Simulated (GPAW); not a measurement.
## Cost against accuracy in the optics of SnS2 (Berndtite-2T)

How far do the settings move the optical read-outs of SnS2 (Berndtite-2T)? The cell comes from an older database entry, whose edges can differ from later determinations, mostly by under a per cent.

Method: DFT, PBE, plane-wave PAW (GPAW data sets), scalar-relativistic, RPA, optical limit, in GPAW 26.7.0.

The database entry behind the starting cell differs from later determinations by our own check (c about 0.5 % short), so it need not match the best structure at ambient conditions.

## Step 1: The structure

Symmetry: P-3m1, No. 164, trigonal system. Conventional cell: a = 3.639 Å, b = 3.639 Å, c = 5.868 Å, α = 90.00°, β = 90.00°, γ = 120.00°. Nearest to Sn lie 6 S at 2.56 Å. Nearest to S lie 3 Sn at 2.56 Å. Farther neighbours and most contacts between anions are not listed.

Coordinates:

```xyz
3
Lattice="3.6390 0.0000 0.0000 -1.8195 3.1515 0.0000 0.0000 0.0000 5.8680" Properties=species:S:1:pos:R:3 pbc="T T T"
Sn    0.0000    0.0000    0.0000
S     1.8195    1.0505    4.4010
S     0.0000    2.1010    1.4670
```

## Step 2: Bands for the response

The response needs many more empty bands than the density does.

This step: DFT, PBE, plane-wave PAW (GPAW data sets), scalar-relativistic, bands at fixed density (GPAW 26.7.0).

File nscf.py:

```python
from ase.dft.bandgap import bandgap
from gpaw import GPAW, FermiDirac

calc = GPAW('gs.gpw').fixed_density(kpts={'size': (12, 12, 5), 'gamma': True}, nbands=69, convergence={'bands': 63},
                                    occupations=FermiDirac(0.001), txt='nscf.txt')
print('gap (eV)', bandgap(calc, output=None)[0])
print('direct gap (eV)', bandgap(calc, direct=True, output=None)[0])
print('top band over the Fermi level (eV)', min(calc.get_eigenvalues(kpt=k)[62] for k in range(len(calc.get_ibz_k_points()))) - calc.get_fermi_level())
calc.write('full.gpw', mode='all')
```

On the command line:

```
> OMP_NUM_THREADS=1 python nscf.py
```

Numbers of over 12 decimals in the logs are rounded to 6 here.

The program printed:

```text
Diagonalizing LCAO Hamiltonian
Converting LCAO to pw mode
convergence criteria:
- Maximum integral of absolute [eigenst]ate change: 4e-08 eV^2 / valence electron
maximum number of iterations: 150

SCF iterations
|iter     |      energy | eigst |  dens |
|iter:   1||             | +3.83 |       |
|iter:   2||             | +2.60 |       |
|iter:   3||             | +1.43 |       |
[...]
|iter:  18||             | -6.95 |       |
|iter:  19||             | -7.23 |       |
|iter:  20||             | -7.46c|       |
SCF steps: 20
  __  _  _
 | _ |_)|_||  |
 |__||  | ||/\| - 26.7.0

Versions:
  Python: 3.12.14
  ASE:    3.29.0
  Numpy:  2.5.5
  Scipy:  1.18.1
  Libxc:  7.0.0

Input parameters:
  mode=PW(ecut=500.0),
  convergence={'bands': 63},
  gpts=array([20, 20, 32]),
  kpts=MonkhorstPack(size=(12, 12, 5), gamma=True),
  maxiter=150,
  nbands=69,
  occupations=Occupations(name='fermi-dirac', width=0.001, fixmagmom=False),
  parallel={},
  xc=XC(name='PBE')

--- standard output ---
gap (eV) 1.465566
direct gap (eV) 1.958815
top band over the Fermi level (eV) 38.698703
```

Wall time 3.8 min (1 thread of Arm Neoverse V2, shared host); peak memory 0.33 GiB.

Read-outs, printed or worked out from the files:

```
gap on the k-mesh      : 1.466 eV
direct gap on the mesh : 1.959 eV
```

## Step 3: Dielectric function, RPA

Local fields let the induced charge screen the field inside the cell, which as a rule lowers ε, most along directions where the density is uneven.

This step: DFT, PBE, plane-wave PAW (GPAW data sets), scalar-relativistic, RPA, optical limit (GPAW 26.7.0).

File df.py:

```python
from gpaw.response.df import DielectricFunction

df = DielectricFunction('full.gpw', frequencies={'type': 'nonlinear', 'domega0': 0.03, 'omega2': 8},
                        ecut=50,
                        eta=0.15,
                        nbands=63,
                        txt='df.txt')
for direction in ['x', 'z']:
    df.get_dielectric_function(xc='RPA', direction=direction, filename=f'df_{direction}.csv')
```

On the command line:

```
> OMP_NUM_THREADS=1 python df.py
```

The program printed:

```text
Using integrator: PointIntegrator
NonLinearFrequencyDescriptor(from 0.000 to 63.696 eV, 495 points)
Nonperiodic BCs:  [False False False]
Using integrator: PointIntegrator
NonLinearFrequencyDescriptor(from 0.000 to 63.696 eV, 495 points)
Nonperiodic BCs:  [False False False]

Calculating chi0 body with:
    Ground state adapter containing:
    Number of spins: 1
    Number of kpoints: 720
    Number of irreducible kpoints: 81
    Number of completely occupied states: 13
    Number of partially occupied states: 13

    Linear response parametrization:
    q_c: [0.0, 0.0, 0.0]
[...]
Calculating chi0 optical extensions with:
    Ground state adapter containing:
    Number of spins: 1
    Number of kpoints: 720
    Number of irreducible kpoints: 81
    Number of completely occupied states: 13
    Number of partially occupied states: 13

    Linear response parametrization:
    Number of frequency points: 495
    Planewave cutoff: 50.0
    Number of bands: 63
    Number of planewaves: 55
    Broadening (eta): 0.15
Integrating chi0 head and wings.

Symmetries of q_c:
    Direct symmetries (Uq -> q): 12
    Indirect symmetries (TUq -> q): 0
In total 12 allowed symmetries.

81 groups of equivalent kpoints. 88.75% reduction.

Integral kind: spectral function wings
```

Run time: 24 s. Hardware: 1 thread; peak memory 0.3 GiB.

This step gave:

| Item | Value |
| --- | --- |
| electronic dielectric constant ε∞, mean over x, y and z (by symmetry where fewer were run) | 7.233 |
| main peak of Im epsilon, first axis | 5.510 eV |

Values under the direct gap are tails of Lorentzian lines. Im ε against photon energy; read off at these points:

| photon energy (eV) | E ∥ x | E ∥ z |
| --- | --- | --- |
| 0.000 | 0 | 0 |
| 0.250 | 0.0262 | 0.0235 |
| 0.500 | 0.0541 | 0.0496 |
| 0.750 | 0.0860 | 0.0816 |
| 1.000 | 0.126 | 0.126 |
| 1.250 | 0.179 | 0.194 |
| 1.500 | 0.266 | 0.320 |
| 1.750 | 0.461 | 0.633 |
| 2.000 | 0.993 | 1.67 |
| 2.250 | 1.72 | 4.44 |
| 2.432 | 2.18 | 5.49 |
| 2.500 | 2.58 | 5.28 |
| 2.750 | 3.19 | 4.61 |
| 3.000 | 3.84 | 3.79 |
| 3.250 | 4.37 | 2.61 |
| 3.500 | 4.91 | 1.92 |
| 3.750 | 6.89 | 1.59 |
| 4.000 | 10.1 | 1.20 |
| 4.250 | 10.1 | 0.918 |
| 4.500 | 10.4 | 1.14 |
| 4.750 | 12.1 | 1.49 |
| 4.887 | 12.6 | 1.96 |
| 5.000 | 12.0 | 2.32 |
| 5.250 | 10.6 | 2.77 |
| 5.500 | 13.6 | 4.39 |
| 5.750 | 11.1 | 5.01 |
| 6.000 | 8.76 | 4.91 |
| 6.250 | 7.82 | 4.88 |
| 6.500 | 7.58 | 4.66 |
| 6.750 | 7.51 | 4.84 |
| 7.000 | 6.39 | 5.01 |
| 7.250 | 6.10 | 4.19 |
| 7.500 | 5.07 | 3.81 |
| 7.750 | 4.47 | 3.98 |
| 8.000 | 3.46 | 4.04 |
| 8.250 | 3.03 | 3.61 |
| 8.500 | 3.12 | 3.46 |
| 8.750 | 3.68 | 3.14 |
| 9.000 | 3.85 | 3.93 |
| 9.250 | 3.47 | 5.01 |
| 9.500 | 3.25 | 5.75 |
| 9.750 | 2.97 | 6.09 |
| 10.000 | 2.61 | 5.95 |
| 10.250 | 2.43 | 5.71 |
| 10.500 | 2.20 | 5.15 |
| 10.750 | 2.03 | 4.80 |
| 11.000 | 1.82 | 3.95 |
| 11.250 | 1.71 | 3.81 |
| 11.500 | 1.70 | 3.86 |
| 11.750 | 1.56 | 3.70 |
| 12.000 | 1.43 | 3.35 |
| 12.250 | 1.22 | 2.88 |
| 12.500 | 1.14 | 2.92 |
| 12.750 | 1.15 | 2.46 |
| 13.000 | 1.06 | 2.06 |
| 13.250 | 1.03 | 1.70 |
| 13.500 | 0.989 | 1.56 |
| 13.750 | 1.00 | 1.47 |

The most distinct maxima of the Im ε (E ∥ x) lie at 4.89 and 5.51 eV, the highest at 5.51 eV. 

## Step 4: Scissors of 0.4 eV

A scissors shift moves all empty bands up rigidly, as a cheap stand-in for the quasiparticle correction.

df.py, as its differences from that of step 3:

```diff
@@ -6,2 +6,3 @@
                         nbands=63,
+                        eshift=0.4,
                         txt='df.txt')
```

On the command line:

```
> OMP_NUM_THREADS=1 python df.py
```

The program printed:

```text
Using integrator: PointIntegrator
NonLinearFrequencyDescriptor(from 0.000 to 63.696 eV, 495 points)
Nonperiodic BCs:  [False False False]
Using integrator: PointIntegrator
NonLinearFrequencyDescriptor(from 0.000 to 63.696 eV, 495 points)
Nonperiodic BCs:  [False False False]

Calculating chi0 body with:
    Ground state adapter containing:
    Number of spins: 1
    Number of kpoints: 720
    Number of irreducible kpoints: 81
    Number of completely occupied states: 13
    Number of partially occupied states: 13

    Linear response parametrization:
    q_c: [0.0, 0.0, 0.0]
[...]
Calculating chi0 optical extensions with:
    Ground state adapter containing:
    Number of spins: 1
    Number of kpoints: 720
    Number of irreducible kpoints: 81
    Number of completely occupied states: 13
    Number of partially occupied states: 13

    Linear response parametrization:
    Number of frequency points: 495
    Planewave cutoff: 50.0
    Number of bands: 63
    Number of planewaves: 55
    Broadening (eta): 0.15
Integrating chi0 head and wings.

Symmetries of q_c:
    Direct symmetries (Uq -> q): 12
    Indirect symmetries (TUq -> q): 0
In total 12 allowed symmetries.

81 groups of equivalent kpoints. 88.75% reduction.

Integral kind: spectral function wings
```

The job ended after 22 s (1 thread; peak memory 0.31 GiB).

Read-outs, printed or worked out from the files:

* electronic dielectric constant ε∞, mean over x, y and z (by symmetry where fewer were run): 6.779
* main peak of Im epsilon, first axis: 5.911 eV

The Im ε, E ∥ x has structure finer than the step of the table below, so its rows give means over 0.5 eV, whole bins alone (the curve runs from 0 to 14.0 eV). Peaks (eV: height): base run 4.89: 12.6, 5.51: 13.7; scissors of 0.4 eV 5.32: 12.6, 5.92: 13.7.

The runs together, line E ∥ x. Table of Im ε, E ∥ x by photon energy; means over each step:

```csv
photon energy (eV),base run,scissors of 0.4 eV
0.5,0.0548,0.0398
1.0,0.128,0.0884
1.5,0.283,0.164
2.0,1.02,0.365
2.5,2.57,1.29
3.0,3.83,2.86
3.5,5.07,4.07
4.0,9.41,5.73
4.5,10.8,9.97
5.0,11.6,11.2
5.5,12.4,11.4
6.0,8.99,12.3
6.5,7.69,8.47
7.0,6.59,7.61
7.5,5.18,6.33
8.0,3.57,4.88
8.5,3.22,3.34
9.0,3.72,3.38
9.5,3.26,3.67
10.0,2.63,3.15
10.5,2.22,2.55
11.0,1.84,2.15
11.5,1.66,1.79
12.0,1.42,1.64
12.5,1.16,1.36
13.0,1.08,1.15
13.5,1.00,1.06
```

ε∞ goes from 7.23 to 6.78 and the main peak goes from 5.51 to 5.91 eV, at about the same cost with the bands' step included (this step alone took 22 s, against 24 s).

## Step 5: Scissors of 0.8 eV

df.py, as its differences from that of step 4:

```diff
@@ -6,3 +6,3 @@
                         nbands=63,
-                        eshift=0.4,
+                        eshift=0.8,
                         txt='df.txt')
```

On the command line:

```
> OMP_NUM_THREADS=1 python df.py
```

The program printed:

```text
Using integrator: PointIntegrator
NonLinearFrequencyDescriptor(from 0.000 to 63.696 eV, 495 points)
Nonperiodic BCs:  [False False False]
Using integrator: PointIntegrator
NonLinearFrequencyDescriptor(from 0.000 to 63.696 eV, 495 points)
Nonperiodic BCs:  [False False False]

Calculating chi0 body with:
    Ground state adapter containing:
    Number of spins: 1
    Number of kpoints: 720
    Number of irreducible kpoints: 81
    Number of completely occupied states: 13
    Number of partially occupied states: 13

    Linear response parametrization:
    q_c: [0.0, 0.0, 0.0]
[...]
Calculating chi0 optical extensions with:
    Ground state adapter containing:
    Number of spins: 1
    Number of kpoints: 720
    Number of irreducible kpoints: 81
    Number of completely occupied states: 13
    Number of partially occupied states: 13

    Linear response parametrization:
    Number of frequency points: 495
    Planewave cutoff: 50.0
    Number of bands: 63
    Number of planewaves: 55
    Broadening (eta): 0.15
Integrating chi0 head and wings.

Symmetries of q_c:
    Direct symmetries (Uq -> q): 12
    Indirect symmetries (TUq -> q): 0
In total 12 allowed symmetries.

81 groups of equivalent kpoints. 88.75% reduction.

Integral kind: spectral function wings
```

Run time: 23 s. Hardware: 1 thread; peak memory 0.3 GiB.

Read-outs, printed or worked out from the files:

- electronic dielectric constant ε∞, mean over x, y and z (by symmetry where fewer were run): 6.399
- main peak of Im epsilon, first axis: 6.309 eV

The Im ε, E ∥ x has structure finer than the step of the table below, so its rows give means over 0.5 eV, whole bins alone (the curve runs from 0 to 14.0 eV). Peaks (eV: height): base run 4.89: 12.6, 5.51: 13.7; scissors of 0.8 eV 5.71: 12.6, 6.33: 13.7.

The runs together, line E ∥ x. Im ε, E ∥ x against photon energy; means over each step:

| photon energy (eV) | base run | scissors of 0.8 eV |
| --- | --- | --- |
| 0.5 | 0.0548 | 0.0302 |
| 1.0 | 0.128 | 0.0653 |
| 1.5 | 0.283 | 0.113 |
| 2.0 | 1.02 | 0.197 |
| 2.5 | 2.57 | 0.479 |
| 3.0 | 3.83 | 1.57 |
| 3.5 | 5.07 | 3.16 |
| 4.0 | 9.41 | 4.29 |
| 4.5 | 10.8 | 6.60 |
| 5.0 | 11.6 | 10.3 |
| 5.5 | 12.4 | 11.7 |
| 6.0 | 8.99 | 11.5 |
| 6.5 | 7.69 | 11.8 |
| 7.0 | 6.59 | 8.13 |
| 7.5 | 5.18 | 7.45 |
| 8.0 | 3.57 | 6.07 |
| 8.5 | 3.22 | 4.58 |
| 9.0 | 3.72 | 3.19 |
| 9.5 | 3.26 | 3.57 |
| 10.0 | 2.63 | 3.56 |
| 10.5 | 2.22 | 3.03 |
| 11.0 | 1.84 | 2.49 |
| 11.5 | 1.66 | 2.07 |
| 12.0 | 1.42 | 1.76 |
| 12.5 | 1.16 | 1.61 |
| 13.0 | 1.08 | 1.29 |
| 13.5 | 1.00 | 1.15 |

ε∞ goes from 7.23 to 6.40 and the main peak goes from 5.51 to 6.31 eV, at about the same cost with the bands' step included (this step alone took 23 s, against 24 s).

## Step 6: Scissors of 1.2 eV

df.py, as its differences from that of step 5:

```diff
@@ -6,3 +6,3 @@
                         nbands=63,
-                        eshift=0.8,
+                        eshift=1.2,
                         txt='df.txt')
```

On the command line:

```
> OMP_NUM_THREADS=1 python df.py
```

The program printed:

```text
Using integrator: PointIntegrator
NonLinearFrequencyDescriptor(from 0.000 to 63.696 eV, 495 points)
Nonperiodic BCs:  [False False False]
Using integrator: PointIntegrator
NonLinearFrequencyDescriptor(from 0.000 to 63.696 eV, 495 points)
Nonperiodic BCs:  [False False False]

Calculating chi0 body with:
    Ground state adapter containing:
    Number of spins: 1
    Number of kpoints: 720
    Number of irreducible kpoints: 81
    Number of completely occupied states: 13
    Number of partially occupied states: 13

    Linear response parametrization:
    q_c: [0.0, 0.0, 0.0]
[...]
Calculating chi0 optical extensions with:
    Ground state adapter containing:
    Number of spins: 1
    Number of kpoints: 720
    Number of irreducible kpoints: 81
    Number of completely occupied states: 13
    Number of partially occupied states: 13

    Linear response parametrization:
    Number of frequency points: 495
    Planewave cutoff: 50.0
    Number of bands: 63
    Number of planewaves: 55
    Broadening (eta): 0.15
Integrating chi0 head and wings.

Symmetries of q_c:
    Direct symmetries (Uq -> q): 12
    Indirect symmetries (TUq -> q): 0
In total 12 allowed symmetries.

81 groups of equivalent kpoints. 88.75% reduction.

Integral kind: spectral function wings
```

The job ended after 22 s (1 thread; peak memory 0.31 GiB).

Read-outs, printed or worked out from the files:

| Quantity | Value |
| --- | --- |
| electronic dielectric constant ε∞, mean over x, y and z (by symmetry where fewer were run) | 6.073 |
| main peak of Im epsilon, first axis | 6.712 eV |

The Im ε, E ∥ x has structure finer than the step of the table below, so its rows give means over 0.5 eV, whole bins alone (the curve runs from 0 to 14.0 eV). Peaks (eV: height): base run 4.89: 12.6, 5.51: 13.7; scissors of 1.2 eV 6.12: 12.6, 6.71: 13.7.

The runs together, line E ∥ x. Im ε, E ∥ x against photon energy; means over each step:

| photon energy (eV) | base run | scissors of 1.2 eV |
| --- | --- | --- |
| 0.5 | 0.0548 | 0.0237 |
| 1.0 | 0.128 | 0.0504 |
| 1.5 | 0.283 | 0.0844 |
| 2.0 | 1.02 | 0.135 |
| 2.5 | 2.57 | 0.232 |
| 3.0 | 3.83 | 0.630 |
| 3.5 | 5.07 | 1.89 |
| 4.0 | 9.41 | 3.42 |
| 4.5 | 10.8 | 4.51 |
| 5.0 | 11.6 | 7.64 |
| 5.5 | 12.4 | 10.4 |
| 6.0 | 8.99 | 12.0 |
| 6.5 | 7.69 | 11.8 |
| 7.0 | 6.59 | 10.9 |
| 7.5 | 5.18 | 7.92 |
| 8.0 | 3.57 | 7.23 |
| 8.5 | 3.22 | 5.83 |
| 9.0 | 3.72 | 4.27 |
| 9.5 | 3.26 | 3.13 |
| 10.0 | 2.63 | 3.73 |
| 10.5 | 2.22 | 3.46 |
| 11.0 | 1.84 | 2.92 |
| 11.5 | 1.66 | 2.41 |
| 12.0 | 1.42 | 2.01 |
| 12.5 | 1.16 | 1.74 |
| 13.0 | 1.08 | 1.57 |
| 13.5 | 1.00 | 1.24 |

ε∞ goes from 7.23 to 6.07 and the main peak goes from 5.51 to 6.71 eV, at about the same cost with the bands' step included (this step alone took 22 s, against 24 s).

## Step 7: Scissors of 1.6 eV

df.py, as its differences from that of step 6:

```diff
@@ -6,3 +6,3 @@
                         nbands=63,
-                        eshift=1.2,
+                        eshift=1.6,
                         txt='df.txt')
```

On the command line:

```
> OMP_NUM_THREADS=1 python df.py
```

The program printed:

```text
Using integrator: PointIntegrator
NonLinearFrequencyDescriptor(from 0.000 to 63.696 eV, 495 points)
Nonperiodic BCs:  [False False False]
Using integrator: PointIntegrator
NonLinearFrequencyDescriptor(from 0.000 to 63.696 eV, 495 points)
Nonperiodic BCs:  [False False False]

Calculating chi0 body with:
    Ground state adapter containing:
    Number of spins: 1
    Number of kpoints: 720
    Number of irreducible kpoints: 81
    Number of completely occupied states: 13
    Number of partially occupied states: 13

    Linear response parametrization:
    q_c: [0.0, 0.0, 0.0]
[...]
Calculating chi0 optical extensions with:
    Ground state adapter containing:
    Number of spins: 1
    Number of kpoints: 720
    Number of irreducible kpoints: 81
    Number of completely occupied states: 13
    Number of partially occupied states: 13

    Linear response parametrization:
    Number of frequency points: 495
    Planewave cutoff: 50.0
    Number of bands: 63
    Number of planewaves: 55
    Broadening (eta): 0.15
Integrating chi0 head and wings.

Symmetries of q_c:
    Direct symmetries (Uq -> q): 12
    Indirect symmetries (TUq -> q): 0
In total 12 allowed symmetries.

81 groups of equivalent kpoints. 88.75% reduction.

Integral kind: spectral function wings
```

Run time: 22 s. Hardware: 1 thread; peak memory 0.31 GiB.

Numbers from this step:

- electronic dielectric constant ε∞, mean over x, y and z (by symmetry where fewer were run): 5.790
- main peak of Im epsilon, first axis: 7.109 eV

(Continued in part 2 of 2.)

[Machine, clock and banner lines and Python warnings are left out of the logs.]

[Logs are printed without paths, hosts, clocks, repeated set-up lines and the standing remarks that a program may print on its own settings, such as how far it seeks lower states.]

[Hosts, paths, dates, database ids (printed as entryN), source tags and the programs' standing remarks are cut or masked in the printed files.]
